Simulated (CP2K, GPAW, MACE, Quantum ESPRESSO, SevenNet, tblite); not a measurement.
# Which site? A vacancy of O in glassy 77P2O5-23MgO (mol %) (76 atoms), by several methods

At which of several sites of glassy 77P2O5-23MgO (mol %) (76 atoms) does a vacancy of O cost least, and do cheaper methods find the same site as plane waves?

Results are calculated, not measured.

## (1) The cell

The cell holds 76 atoms (20 P, 3 Mg and 53 O), with edges of 10.09, 10.09 and 10.09 Å. Recipe: 76 atoms (20 P, 3 Mg, 53 O) placed at random at 2.41 g/cm³, melted at 4000 K for 10 ps at fixed volume with the Morse and Coulomb pair potential with partial charges (Pedone, Malavasi, Menziani, Cormack and Segre, J. Phys. Chem. B 110, 11780 (2006)). Quenched from 4000 K to 300 K at 20 K/ps and fixed volume, held 10 ps at zero pressure. Then the atoms were relaxed with SevenNet 0 in the fixed cell.

## (2) The reference input

Quantum ESPRESSO 7.5: Kohn-Sham DFT, PBE, SSSP efficiency 1.3.0 pseudopotentials, plane waves. Its input, pw.in, for the unchanged cell:

```
&control
  calculation = 'scf'
  pseudo_dir = './pseudo'
  outdir = './tmp'
  disk_io = 'none'
  tprnfor = .true.
  tstress = .true.
/
&system
  ibrav = 0
  nat = 76
  ntyp = 3
  ecutwfc = 60
  ecutrho = 480
  nosym = .true.
  occupations = 'smearing'
  smearing = 'fd'
  degauss = 0.003675
/
&electrons
  conv_thr = 3.8e-07
  electron_maxstep = 100
  mixing_beta = 0.4
  mixing_mode = 'plain'
  diagonalization = 'david'
/
ATOMIC_SPECIES
P 30.974 P.upf
Mg 24.305 Mg.upf
O 15.999 O.upf
CELL_PARAMETERS angstrom
10.09236 0.00000 0.00000
0.00000 10.09236 0.00000
0.00000 0.00000 10.09236
ATOMIC_POSITIONS crystal
P 0.60610 0.58118 0.48852
P 0.94676 0.81734 0.04742
P 0.35824 0.83124 0.74634
P 0.42987 0.53600 0.09956
[... 70 atom lines left out ...]
O 0.22552 0.09952 0.36944
O 0.39294 0.13337 0.56747
K_POINTS gamma
```

```console
$ OMP_NUM_THREADS=1 mpirun -np 2 pw.x -in pw.in > output.txt
```

Wall time 3.2 min (2 MPI ranks of Arm Neoverse V2, shared host); peak memory 3 GiB.

It converged with an r.m.s. force component of 0.14 eV/Å and a pressure of 1.4 GPa.

## (3) The levels

The levels share the cells and solve them as single points, though not every level runs every cell. CPU time is summed over a level's finished runs, on a host shared with the other runs, so it is rough; the force column is the median over cells of the r.m.s. difference of force components from the reference.

| level | basis or training data | k-points | runs finished | CPU time | peak memory (GiB) | force difference (meV/Å) |
| --- | --- | --- | --- | --- | --- | --- |
| QE, PBE | plane waves, SSSP efficiency, 60/480 Ry | Γ | 4 of 4 | 26 min | 3.0 | reference |
| GPAW dzp, PBE | dzp orbitals, PAW, h 0.18 Å | Γ | 3 of 3 | - | - | 557 |
| CP2K double zeta, LDA | DZVP-MOLOPT-SR, GTH-PADE potentials, 1200 Ry | Γ | 3 of 3 | - | - | 388 |
| tblite GFN1-xTB | tight binding with its own dispersion term | Γ | 3 of 3 | - | - | 569 |
| MACE MPA-0 medium | trained on PBE(+U) plane-wave data | - | 4 of 4 | - | - | 149 |
| SevenNet 0 | trained on PBE(+U) plane-wave data | - | 4 of 4 | - | - | 149 |

The reference's own r.m.s. force component runs from 144 to 194 meV/Å over these cells. SevenNet 0 relaxed the atoms, so in the cells that it relaxed its own forces are small, and its entry isn't an independent test there.

## (4) The sites

Each changed cell was relaxed with SevenNet 0 before the single points. Neighbours are the site's nearest atoms before the change.

```
site  nearest atoms  their mean distance (Å)  atoms within 6 Å  largest move on relaxing (Å)  longest force left in the reference (eV/Å)
 O58             P2                     1.60                65                          1.72                                        0.92
 O56              P                     1.46                66                          0.44                                        0.63
 O61            MgP                     1.77                63                          1.35                                        0.55
```

## (5) Site energies

All changed cells hold the same atoms, so within one level their energies compare with no chemical potential. Energies in eV, less that of O58, the reference's cheapest site; the last column is the largest deviation from the reference once each row's mean is taken off.

```
                level   O58    O56   O61  cheapest  largest deviation
              QE, PBE  0.00   0.65  1.08       O58                  -
        GPAW dzp, PBE  0.00   1.35  1.74       O58               0.45
CP2K double zeta, LDA  0.00   0.96  0.90       O58               0.26
      tblite GFN1-xTB  0.00  -0.12  0.54       O56               0.43
    MACE MPA-0 medium  0.00   0.39  0.67       O58               0.22
           SevenNet 0  0.00   0.71  1.04       O58               0.05
```

## (6) What came out

In the reference the cheapest site is O58 (P2) and the dearest O61 (MgP), 1.1 eV higher. 4 of the 5 other levels pick the same cheapest site; tblite GFN1-xTB picks O56. SevenNet 0 follows the reference most closely (0.05 eV at worst) and GPAW dzp, PBE least (0.45 eV).

The other programs at PBE deviate by 0.45 eV at most, the learned potentials by 0.05 to 0.22 eV. The reference's gap of 2.74 eV in the unchanged cell becomes 2.56 eV (O58), 2.80 eV (O56) and 2.88 eV (O61).

Caveats: The geometries are those of SevenNet 0; forces of up to 0.92 eV/Å remain in the reference, so relaxing in DFT would lower the energies, by amounts that can differ from site to site and can change the order. For SevenNet 0 alone these are relaxed energies. Defects interact with their periodic images. Atoms moved by over 1 Å in some relaxations, so part of the differences can come from the host's rearranging. The reference has no spin polarisation, so cut bonds at a vacancy can't carry moments. Only 3 of the 53 O sites are compared. Learned potentials don't solve for electrons, so the charge or spin state of a defect can't be set in them. The quench rate of 20 K/ps is many orders above laboratory rates, so the cell is likely richer in defects and strain than a real sample. The reference samples only Γ, in a cell whose shortest periodic width is 10 Å. The reference isn't exact: its cutoffs and mesh weren't converged further here, and in our tests on small cells the SSSP efficiency potentials stood apart from two norm-conserving sets for C–F bonds most, for P–O and Y–O bonds less. Where levels are smeared, the DFT runs use Fermi–Dirac occupations at 580 K (0.05 eV), and energies are free energies.

[Logs are printed without paths, hosts, clocks, repeated set-up lines and the standing remarks that a program may print on its own settings, such as how far it seeks lower states.]

[Hosts, paths, dates, database ids (printed as entryN), source tags and the programs' standing remarks are cut or masked in the printed files.]
